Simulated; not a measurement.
# The gap of AgCl (Fm-3m): a ladder of methods and an error budget, part 2 of 3

Wanted: the gap of AgCl (Fm-3m) by functionals, hybrids and G0W0, carried to the basis limit, with what remains uncertain.

Density functionals, hybrids, G0W0, plane waves, PAW. Known limits of the many-body steps: not at the basis limit; d shell near the gap, gap tends to lie low; no spin-orbit coupling; coarse k mesh.

So far. Step 6 (HSE06): The gap stands +1.51 eV against PBE. Step 7 (PBE0): The gap stands +2.21 eV against PBE.

In doubt: one-shot GW on d or f shells is unsure (steps 10, 11, 12, 13), so the values of those runs are not to be relied on.

### Step 8. DDH-PBE0

Here the share of exact exchange is set once to one over ε∞ of the semilocal ground state, the screening that GW applies at long range.

This step: DFT, dielectric-dependent PBE0 (fraction 1/eps_inf of PBE), plane waves, PAW.

The input, input.yaml:

```yaml
crystal:
  lattice:
    - [0.0, 2.7726629968, 2.7726629968]
    - [2.7726629968, 0.0, 2.7726629968]
    - [2.7726629968, 2.7726629968, 0.0]
  atoms:
    - { symbol: Ag, position: [0.0, 0.0, 0.0] }
    - { symbol: Cl, position: [0.5, 0.5, 0.5] }
  host: atoms
kpoints:
  mp_grid: { grid: [4, 4, 4] }
  band_path:
    path:
      - [0.0, 0.0, 0.0]
      - [0.5, 0.0, 0.5]
      - [0.625, 0.25, 0.625]
      - [0.375, 0.375, 0.75]
      - [0.5, 0.5, 0.5]
      - [0.5, 0.25, 0.75]
      - [0.0375, 0.0375, 0.075]
    npoints: 1
hamiltonian:
  xc:
    exchange: pbe
    correlation: pbe
    exx: { coeff: inverse_dielectric }
scf:
  occupations: { method: fixed }
  n_extra_bands: 4
output:
  eigenvalues: true
```

Command:

```bash
$ dft run input.yaml --threads 3 --pin off --max-ram 92160MiB --backend cuda --events-out ev --progress --plain --runs-dir out --devices 1 --max-vram 13GiB
```

Numbers of over 12 decimals in the logs are rounded to 6 here.

Output:

```text
[...]
the fraction of exact exchange is that of a crystal of Ag1Cl1
GPUs: using 1 of 1 available (devices: 1).
[...]
a weight of exact exchange comes from the crystal, and the text's number only plans the run
Solving k-mesh 4×4×4 for the fraction of exact exchange
[...]
Internal energy: -8673.830375 eV  (E = F + TS)
E sigma→0 (E₀):  -8673.830375 eV
Fermi energy:    7.004694 eV
[...]
--- Band table (eV; the first three rows and the last of 8) ---
  k-point 0: bands = [... 9 lower, 4.2147, 4.7546, 4.7546, 4.7546, 9.6386, 19.5954, 19.5954, 19.5954]
  k-point 1: bands = [... 9 lower, 4.3853, 4.7734, 6.1728, 6.1728, 11.6982, 16.6436, 18.0447, 18.0447]
  k-point 2: bands = [... 9 lower, 4.5735, 4.9873, 7.0047, 7.0047, 12.8935, 15.6742, 16.4841, 16.4841]
  k-point 7: bands = [... 9 lower, 4.6947, 4.7482, 4.7482, 5.7422, 13.1047, 16.6725, 16.6725, 16.9123]
[key lines of the parts left out:]
Free energy (F): -8673.830375 eV
```

Run time: 17 s. Hardware: 1 × NVIDIA H100 80GB HBM3 (shared by 6 runs) with 3 threads of AMD EPYC 7R13 (Zen 3), shared host; peak memory 1.1 GiB; 21 s of CPU time.

This step gave:

```
gap                     : 2.634 eV
valence top at          : L
conduction bottom at    : Γ
least direct gap        : 4.776 eV
exact-exchange fraction : 0.1961
```

The gap stands +1.72 eV against PBE; the share of exchange is 0.196, one over an ε∞ of 5.1.

### Step 9. Dielectric tensor

ε∞ sets how strongly the crystal screens. Perturbation theory gives it with local fields and without a sum over empty bands.

This step: dielectric response by perturbation theory, PBE, plane waves, PAW.

The input, input.yaml:

```yaml
crystal:
  lattice:
    - [0.0, 2.7726629968, 2.7726629968]
    - [2.7726629968, 0.0, 2.7726629968]
    - [2.7726629968, 2.7726629968, 0.0]
  atoms:
    - { symbol: Ag, position: [0.0, 0.0, 0.0] }
    - { symbol: Cl, position: [0.5, 0.5, 0.5] }
kpoints:
  mp_grid: { grid: [6, 6, 6] }
hamiltonian:
  xc: pbe
scf:
  occupations: { method: fixed }
dielectric: {}
```

Output:

```text
GPUs: using 1 of 1 available (devices: 1).
[...]
GPU FFT provider: cuFFT
GPU libraries: cuBLAS 13.8.2, cuFFT 12.4.0, cuSOLVER 12.3.4
Crystal: 2 atoms, lattice volume = 42.631 Å³
Basis set: ecut = 420 eV, 869 PW (Γ), exchange–correlation on 54×54×54 points (8 copies of the dense FFT grid, shifted against one another)
Bands: 17, of which v1, the nominal top of the filled ones, is band 13 counted from 1 (12 counted from 0)
Symmetry: 48 space group operations
k-points: 30 of 216 (irreducible under 8 space group operations, time reversal used)
[...]
GPU buffer pool allocated for 19683 grid points (all kernels)
[...]
SCF iter   1: F=—  HF=-8670.889577 eV  |F-HF|=—  |Δ(HF+E_count)|=         —  Δρ=5.68e-4  dr2=8.46e-5  ethr=1.77e-3  ⟨swp⟩=4.0  Hψ=2135  notcnv=0  defer=52
[...]
SCF iter   8: F=-8670.890460 eV  HF=-8670.890460 eV  |F-HF|=1.64e-11  |Δ(HF+E_count)|=  3.53e-10  Δρ=2.43e-7  dr2=2.11e-11  ethr=1.00e-12  ⟨swp⟩=4.0  Hψ=2068  notcnv=0
SCF 1 converged in 8 iterations: F = -8670.890460 eV  dr2 = 2.11e-11
[...]
the response reads at least the filled bands of the reference SCF and the lowest empty band at each k-point, and that SCF's band table does not vouch for those bands. The notice of the band table in this run's record says why
[...]
DFPT response loops at Γ: preconditioner auto → none (the input reference at scf.mixing.eps_inf says where Resta's filter doesn't serve); β = 0.50; Broyden in place of MSR1
── the response to a field inside a basis, on 6×6×6 k-points: an SCF that follows is theirs, and a resumed run solves both again ──
[...]
GPU FFT provider: cuFFT
GPU libraries: cuBLAS 13.8.2, cuFFT 12.4.0, cuSOLVER 12.3.4
Bands: 14, of which v1, the nominal top of the filled ones, is band 13 counted from 1 (12 counted from 0)
k-points: 28 of 216 (irreducible under 12 space group operations)
[...]
GPU buffer pool allocated for 19683 grid points (all kernels)
GPU transforms: band sums: pruned to the plane-wave sphere, on 27×27×27
Eigensolver: Dense (28 Hₖ)
[...]
SCF 1 converged in 4 iterations: F = -8670.886973 eV  dr2 = 4.21e-8
[...]
SCF converged after 8 iterations
Free energy (F): -8670.890460 eV
[...]
Internal energy: -8670.890460 eV  (E = F + TS)
E sigma→0 (E₀):  -8670.890460 eV
Fermi energy:    8.112557 eV
[...]
--- Band table (eV; the first three rows and the last of 30) ---
  k-point 0: bands = [... 9 lower, 5.7094, 5.7924, 5.7924, 5.7924, 9.0237, 18.8090, 18.8090, 18.8090]
  k-point 1: bands = [... 9 lower, 5.7594, 6.0032, 6.8146, 6.8146, 10.1610, 16.9456, 18.1409, 18.1409]
  k-point 2: bands = [... 9 lower, 5.9408, 6.2200, 7.7275, 7.7275, 11.8053, 15.1227, 16.4373, 16.4373]
  k-point 29: bands = [... 9 lower, 6.1473, 6.1548, 6.1788, 6.8048, 11.6790, 15.8847, 16.2725, 17.0214]
--- Dielectric response (ions clamped): 3 representative field directions + reference, inside a basis on a mesh of 216 k-points (Σ response iterations 15) ---
  ε∞ (high-frequency dielectric tensor):
        5.098213     0.000000     0.000000
        0.000000     5.098213     0.000000
        0.000000     0.000000     5.098213
  Born effective charges Z* (e; rows j = field, columns β = displacement):
    site 0:
         1.44161   -0.00000   -0.00000
         0.00000    1.44161   -0.00000
         0.00000   -0.00000    1.44161
    site 1:
        -1.44161    0.00000    0.00000
        -0.00000   -1.44161    0.00000
        -0.00000    0.00000   -1.44161
  Z* charge neutrality: 7.282e-4 e pre-enforcement
  solved inside a basis spanned on kpoints, on 6×6×6 k-points, its susceptibility summed on 10×10×10: ε∞ is read to err by 1.3e-2, Z* by 2.0e-2 e (field_mesh: kpoints solves on kpoints); Z* is corrected for what the basis lacks
```

The job ended after 15 s (1 × NVIDIA H100 80GB HBM3 (shared by 6 runs) with 3 threads; peak memory 1.1 GiB; 16 s of CPU time).

Numbers from this step:

* stated error of ε∞: 0.013

One over ε∞ averages 0.20, somewhat under the quarter of exact exchange in PBE0.

High-frequency dielectric tensor:

```
5.10 0.00 0.00
0.00 5.10 0.00
0.00 0.00 5.10
```

### Step 10. G0W0, 6×6×6 mesh, 44 empty bands, screening to 60 eV

Now the one-shot GW correction: screening in the RPA, then the self-energy of the levels asked for.

This step: G0W0 on PBE, plane waves, PAW.

input.yaml, as its differences from that of step 9:

```diff
@@ -14,2 +14,7 @@
   occupations: { method: fixed }
-dielectric: {}
+gw:
+  n_empty_bands: 44
+  ecut_chi: 60
+  qp_bands: [v2, c2]
+  qp_kpoints: band_edges
+  screening: { model: contour_deformation }
```

Output:

```text
GPUs: using 1 of 1 available (devices: 1).
[...]
GPU FFT provider: cuFFT
GPU libraries: cuBLAS 13.8.2, cuFFT 12.4.0, cuSOLVER 12.3.4
Crystal: 2 atoms, lattice volume = 42.631 Å³
Basis set: ecut = 420 eV, 869 PW (Γ)
Bands: 17, of which v1, the nominal top of the filled ones, is band 13 counted from 1 (12 counted from 0)
Symmetry: 48 space group operations
[...]
k-points: 16 of 216
[...]
1    15     16.9456    -6.8441    -4.4081   -11.9394  0.7818    17.6392    17.6328  root
[...]
12    12      6.1547   -35.4778     5.8425   -28.7091  0.7375     5.2059     5.2286  root
    12    13      6.2396   -35.5673     5.9526   -28.7568  0.7292     5.3591     5.3817  root
    12    14     10.4893    -7.6519    -4.0592   -12.4782  0.8110    11.2630    11.2563  root
    12    15     16.0766    -9.0092    -3.7468   -13.4017  0.8000    16.7282    16.7223  root
[key lines of the parts left out:]
SCF converged after 6 iterations
Free energy (F): -8670.890463 eV
Fermi energy:    8.112652 eV
```

Wall time 14 s (1 × NVIDIA H100 80GB HBM3 (shared by 6 runs) with 3 threads); peak memory 1 GiB.

Numbers from this step:

| Quantity | Value |
| --- | --- |
| bands summed | 57 |
| RPA ε∞ on this mesh (eigenvalues) | 4.987, 4.987, 4.987 |
| plane waves in the screening matrix | 59 |
| G0W0 gap on the mesh | 1.943 eV |
| k of the valence top | 0, 0, -0.5 |
| k of the conduction bottom | 0, 0, 0 |
| starting gap on the mesh | 0.9111 eV |
| least direct G0W0 gap on the computed points | 4.275 eV |

The gap on the mesh goes from 0.91 eV to 1.94 eV, a correction of +1.03 eV. Between the two edge states, bare exchange in place of the xc potential would open the gap by 8.95 eV, and correlation takes back 7.92 eV.

### Step 11. G0W0, 6×6×6 mesh, 127 empty bands, screening to 120 eV

Another rung: the empty bands reach about as high as the screening cutoff, so the two stay in balance.

input.yaml, as its differences from that of step 10:

```diff
@@ -15,4 +15,4 @@
 gw:
-  n_empty_bands: 44
-  ecut_chi: 60
+  n_empty_bands: 127
+  ecut_chi: 120
   qp_bands: [v2, c2]
```

Output:

```text
GPUs: using 1 of 1 available (devices: 1).
[...]
GPU FFT provider: cuFFT
GPU libraries: cuBLAS 13.8.2, cuFFT 12.4.0, cuSOLVER 12.3.4
Crystal: 2 atoms, lattice volume = 42.631 Å³
Basis set: ecut = 420 eV, 869 PW (Γ)
Bands: 17, of which v1, the nominal top of the filled ones, is band 13 counted from 1 (12 counted from 0)
Symmetry: 48 space group operations
[...]
k-points: 16 of 216
[...]
1    15     16.9456    -6.8441    -4.6661   -11.9394  0.7807    17.3779    17.3748  root
[...]
12    12      6.1547   -35.4778     5.6222   -28.7091  0.7335     4.9716     5.0083  root
    12    13      6.2396   -35.5673     5.7212   -28.7568  0.7245     5.1124     5.1503  root
    12    14     10.4893    -7.6519    -4.3429   -12.4782  0.8090    10.9752    10.9727  root
    12    15     16.0766    -9.0092    -3.9794   -13.4017  0.7979    16.4917    16.4897  root
[key lines of the parts left out:]
SCF converged after 6 iterations
Free energy (F): -8670.890463 eV
Fermi energy:    8.112652 eV
```

The job ended after 14 s (1 × NVIDIA H100 80GB HBM3 (shared by 6 runs) with 3 threads; peak memory 1.1 GiB; 11 s of CPU time).

Numbers from this step:

| Item | Value |
| --- | --- |
| bands summed | 140 |
| RPA ε∞ on this mesh (eigenvalues) | 4.960, 4.960, 4.960 |
| plane waves in the screening matrix | 137 |
| G0W0 gap on the mesh | 2.043 eV |
| k of the valence top | 0, 0, -0.5 |
| k of the conduction bottom | 0, 0, 0 |
| starting gap on the mesh | 0.9111 eV |
| least direct G0W0 gap on the computed points | 4.349 eV |

Against the run with 6×6×6 mesh, 44 empty bands, screening to 60 eV, the gap moves by +0.10 eV.

### Step 12. G0W0, 6×6×6 mesh, 273 empty bands, screening to 200 eV

input.yaml, as its differences from that of step 11:

```diff
@@ -15,4 +15,4 @@
 gw:
-  n_empty_bands: 127
-  ecut_chi: 120
+  n_empty_bands: 273
+  ecut_chi: 200.0
   qp_bands: [v2, c2]
```

Output:

```text
GPUs: using 1 of 1 available (devices: 1).
[...]
GPU FFT provider: cuFFT
GPU libraries: cuBLAS 13.8.2, cuFFT 12.4.0, cuSOLVER 12.3.4
Crystal: 2 atoms, lattice volume = 42.631 Å³
Basis set: ecut = 420 eV, 869 PW (Γ)
Bands: 17, of which v1, the nominal top of the filled ones, is band 13 counted from 1 (12 counted from 0)
Symmetry: 48 space group operations
[...]
k-points: 16 of 216
[...]
GPU buffer pool allocated for 19683 grid points (all kernels)
[...]
SCF iter   1: F=—  HF=-8670.889781 eV  |F-HF|=—  |Δ(HF+E_count)|=         —  Δρ=5.66e-4  dr2=8.36e-5  ethr=1.77e-3  ⟨swp⟩=4.0  Hψ=1136  notcnv=0  defer=27
[...]
SCF iter   6: F=-8670.890463 eV  HF=-8670.890463 eV  |F-HF|=9.72e-9  |Δ(HF+E_count)|=   7.46e-8  Δρ=6.54e-6  dr2=1.56e-8  ethr=5.24e-11  ⟨swp⟩=4.3  Hψ=1119  notcnv=0
SCF 1 converged in 6 iterations: F = -8670.890463 eV  dr2 = 1.56e-8
[...]
G₀W₀ screening: q 1/16
[... further progress lines ...]
[...]
SCF converged after 6 iterations
Free energy (F): -8670.890463 eV
[...]
Internal energy: -8670.890463 eV  (E = F + TS)
E sigma→0 (E₀):  -8670.890463 eV
Fermi energy:    8.112652 eV
[...]
--- Band table (eV; the first three rows and the last of 16) ---
  k-point 0: bands = [... 9 lower, 5.7095, 5.7925, 5.7925, 5.7925, 9.0237, 18.8090, 18.8090, 18.8090]
  k-point 1: bands = [... 9 lower, 5.7595, 6.0033, 6.8147, 6.8147, 10.1610, 16.9456, 18.1410, 18.1410]
  k-point 2: bands = [... 9 lower, 5.9409, 6.2201, 7.7276, 7.7276, 11.8054, 15.1228, 16.4373, 16.4373]
  k-point 15: bands = [... 9 lower, 6.1474, 6.1550, 6.1789, 6.8048, 11.6791, 15.8847, 16.2725, 17.0214]
[...]
0    12      5.7925   -20.9513     3.0454   -16.8671  0.7348     4.7283     4.7537  root
     0    13      5.7925   -20.9513     3.0454   -16.8671  0.7348     4.7283     4.7537  root
     0    14      9.0237    -8.2955    -4.0033   -12.4499  0.8111     9.1751     9.1748  root
     0    15     18.8090    -7.9503    -4.8704   -13.3447  0.7705    19.3362    19.3330  root
     1    12      6.8147   -28.3261     3.9897   -23.2552  0.7429     5.7052     5.7335  root
     1    13      6.8147   -28.3261     3.9897   -23.2552  0.7429     5.7052     5.7335  root
     1    14     10.1610    -9.3383    -3.9917   -13.5239  0.8015    10.3553    10.3550  root
     1    15     16.9456    -6.8441    -4.7472   -11.9394  0.7818    17.2954    17.2937  root
     2    12      7.7276   -29.6404     3.8194   -24.7778  0.7551     6.6636     6.6845  root
     2    13      7.7276   -29.6404     3.8194   -24.7778  0.7551     6.6636     6.6845  root
     2    14     11.8054    -8.3441    -4.2291   -12.8101  0.7976    12.0431    12.0423  root
     2    15     15.1228    -7.6790    -5.0629   -13.1218  0.7643    15.5049    15.5026  root
     3    12      8.1127   -30.3424     3.7765   -25.5425  0.7592     7.0709     7.0892  root
     3    13      8.1127   -30.3424     3.7765   -25.5425  0.7592     7.0709     7.0892  root
     3    14     12.3462    -5.7580    -4.0474    -9.9409  0.8146    12.4820    12.4817  root
     3    15     14.6545    -9.9854    -5.6777   -16.1599  0.7272    15.1553    15.1514  root
     6    12      7.5392   -30.4881     4.0580   -25.3570  0.7534     6.4422     6.4661  root
     6    13      7.6259   -30.0394     3.9498   -25.0309  0.7540     6.5447     6.5672  root
     6    14     12.8124    -8.0792    -4.5495   -12.9777  0.7896    13.1634    13.1614  root
     6    15     13.8717    -7.5020    -4.6123   -12.4529  0.7842    14.2124    14.2103  root
     7    12      7.0409   -30.3778     4.2369   -25.0449  0.7463     5.9169     5.9449  root
     7    13      8.0576   -30.3786     3.8092   -25.5400  0.7587     7.0096     7.0284  root
     7    14     12.9500    -8.5773    -4.4207   -13.2886  0.7864    13.2419    13.2407  root
     7    15     14.0283    -7.6103    -4.8800   -12.8965  0.7752    14.4375    14.4345  root
[...]
10    12      6.6294   -30.8261     4.5637   -25.1370  0.7375     5.4702     5.5040  root
    10    13      6.6517   -32.8360     4.9140   -26.7750  0.7357     5.4684     5.5046  root
    10    14     11.3005    -8.1743    -4.5229   -13.1016  0.8006    11.7068    11.7048  root
    10    15     15.6118    -7.8505    -4.4914   -12.6497  0.7837    15.9210    15.9196  root
    12    12      6.1547   -35.4778     5.5332   -28.7091  0.7331     4.8759     4.9192  root
    12    13      6.2396   -35.5673     5.6268   -28.7568  0.7234     5.0100     5.0559  root
    12    14     10.4893    -7.6519    -4.4480   -12.4782  0.8084    10.8691    10.8676  root
    12    15     16.0766    -9.0092    -4.0475   -13.4017  0.7974    16.4234    16.4217  root
```

Run time: 30 s. Hardware: 1 × NVIDIA H100 80GB HBM3 (shared by 6 runs) with 3 threads; peak memory 1.4 GiB.

This step gave:

- bands summed: 286
- RPA ε∞ on this mesh (eigenvalues): 4.950, 4.950, 4.950
- plane waves in the screening matrix: 283
- q-points in the mesh: 216
- G0W0 gap on the mesh: 2.086 eV
- k of the valence top: 0, 0, -0.5
- k of the conduction bottom: 0, 0, 0
- starting gap on the mesh: 0.9111 eV
- Z at the valence top: 0.7592
- Z at the conduction bottom: 0.8111
- least direct G0W0 gap on the computed points: 4.421 eV

Against the run with 6×6×6 mesh, 127 empty bands, screening to 120 eV, the gap moves by +0.04 eV.

Limits: finite bands, cutoff and mesh; d shell near the gap, gap tends to lie low; no spin-orbit coupling; coarse k mesh. v1 is the top filled band, c1 the lowest empty one. Levels before and after the correction, in eV, zero at the valence-band top of each column:

|  | conduction bottom | valence top |
| --- | --- | --- |
| Kohn-Sham | 0.91 | 0.00 |
| G0W0 | 2.09 | 0.00 |

|  | level | occupation | energy (eV) |
| --- | --- | --- | --- |
| Kohn-Sham | Γ v2-v1 | 2 | -2.320 |
| Kohn-Sham | Γ c1 | 0 | 0.911 |
| Kohn-Sham | Γ c2 | 0 | 10.696 |
| Kohn-Sham | (0 0 -0.5) v2-v1 | 2 | 0.000 |
| Kohn-Sham | (0 0 -0.5) c1 | 0 | 4.234 |
| Kohn-Sham | (0 0 -0.5) c2 | 0 | 6.542 |
| G0W0 | Γ v2-v1 | 2 | -2.336 |
| G0W0 | Γ c1 | 0 | 2.086 |
| G0W0 | Γ c2 | 0 | 12.244 |
| G0W0 | (0 0 -0.5) v2-v1 | 2 | 0.000 |
| G0W0 | (0 0 -0.5) c1 | 0 | 5.392 |
| G0W0 | (0 0 -0.5) c2 | 0 | 8.062 |

The parts of the quasiparticle energy at the two band edges (eV; QP = start + Σx + Σc − Vxc):

| run | edge | start | Σx | Σc | Vxc | Z | QP |
| --- | --- | --- | --- | --- | --- | --- | --- |
| 57 bands | valence top | 8.11 | -30.34 | 4.28 | -25.54 | 0.77 | 7.59 |
| 57 bands | conduction bottom | 9.02 | -8.30 | -3.65 | -12.45 | 0.81 | 9.53 |
| 140 bands | valence top | 8.11 | -30.34 | 3.95 | -25.54 | 0.76 | 7.26 |
| 140 bands | conduction bottom | 9.02 | -8.30 | -3.88 | -12.45 | 0.81 | 9.30 |
| 286 bands | valence top | 8.11 | -30.34 | 3.78 | -25.54 | 0.76 | 7.09 |
| 286 bands | conduction bottom | 9.02 | -8.30 | -4.00 | -12.45 | 0.81 | 9.17 |

### Step 13. G0W0@PBE, 4×4×4 mesh, 127 empty bands, screening to 120 eV

Only the mesh changes. It samples the long-range screening, which converges on its own terms. Bands and cutoff differ from the step before, so it is read against an earlier run that matches them.

input.yaml, as its differences from that of step 12:

```diff
@@ -9,3 +9,3 @@
 kpoints:
-  mp_grid: { grid: [6, 6, 6] }
+  mp_grid: { grid: [4, 4, 4] }
 hamiltonian:
@@ -15,4 +15,4 @@
 gw:
-  n_empty_bands: 273
-  ecut_chi: 200.0
+  n_empty_bands: 127
+  ecut_chi: 120
   qp_bands: [v2, c2]
```

Output:

```text
GPUs: using 1 of 1 available (devices: 1).
[...]
GPU FFT provider: cuFFT
GPU libraries: cuBLAS 13.8.2, cuFFT 12.4.0, cuSOLVER 12.3.4
Crystal: 2 atoms, lattice volume = 42.631 Å³
Basis set: ecut = 420 eV, 869 PW (Γ)
Bands: 17, of which v1, the nominal top of the filled ones, is band 13 counted from 1 (12 counted from 0)
Symmetry: 48 space group operations
[...]
k-points: 8 of 64
[...]
1    15     15.8995    -6.9361    -4.7407   -12.1010  0.7804    16.3258    16.3238  root
[...]
6    12      6.1564   -35.4850     5.6335   -28.7073  0.7334     4.9767     5.0122  root
     6    13      6.2424   -35.5818     5.7322   -28.7569  0.7255     5.1129     5.1497  root
     6    14     10.4909    -7.5875    -4.4167   -12.4764  0.8058    10.9657    10.9631  root
     6    15     16.0808    -8.9904    -4.0113   -13.3971  0.7949    16.4788    16.4763  root
[key lines of the parts left out:]
SCF converged after 6 iterations
Free energy (F): -8670.878537 eV
Fermi energy:    8.119699 eV
```

It took 12 s on 1 × NVIDIA H100 80GB HBM3 (shared by 6 runs) with 3 threads; peak memory 1 GiB.

This step gave:

* bands summed: 140
* RPA ε∞ on this mesh (eigenvalues): 5.275, 5.275, 5.275
* plane waves in the screening matrix: 137
* G0W0 gap on the mesh: 2.044 eV
* k of the valence top: 0, 0, -0.5
* k of the conduction bottom: 0, 0, 0
* starting gap on the mesh: 0.9078 eV
* least direct G0W0 gap on the computed points: 4.352 eV

Against the run with 6×6×6 mesh, 127 empty bands, screening to 120 eV, the gap moves by +0.0005 eV.

(Part 2 of 3 ends here.)

[Paths, hosts, dates, memory and timing lines, banners, echoed tables and standing remarks are left out of the program output.]

[Logs are printed without paths, hosts, clocks, repeated set-up lines and the standing remarks that a program may print on its own settings, such as how far it seeks lower states.]

[Runs of the session that timed out or met a known fault of the program may be left out.]

[Cells called generated may have been cut or substituted from an entry of the Crystallography Open Database or the Materials Project.]

[Hosts, paths, dates, database ids (printed as entryN), source tags and the programs' standing remarks are cut or masked in the printed files.]
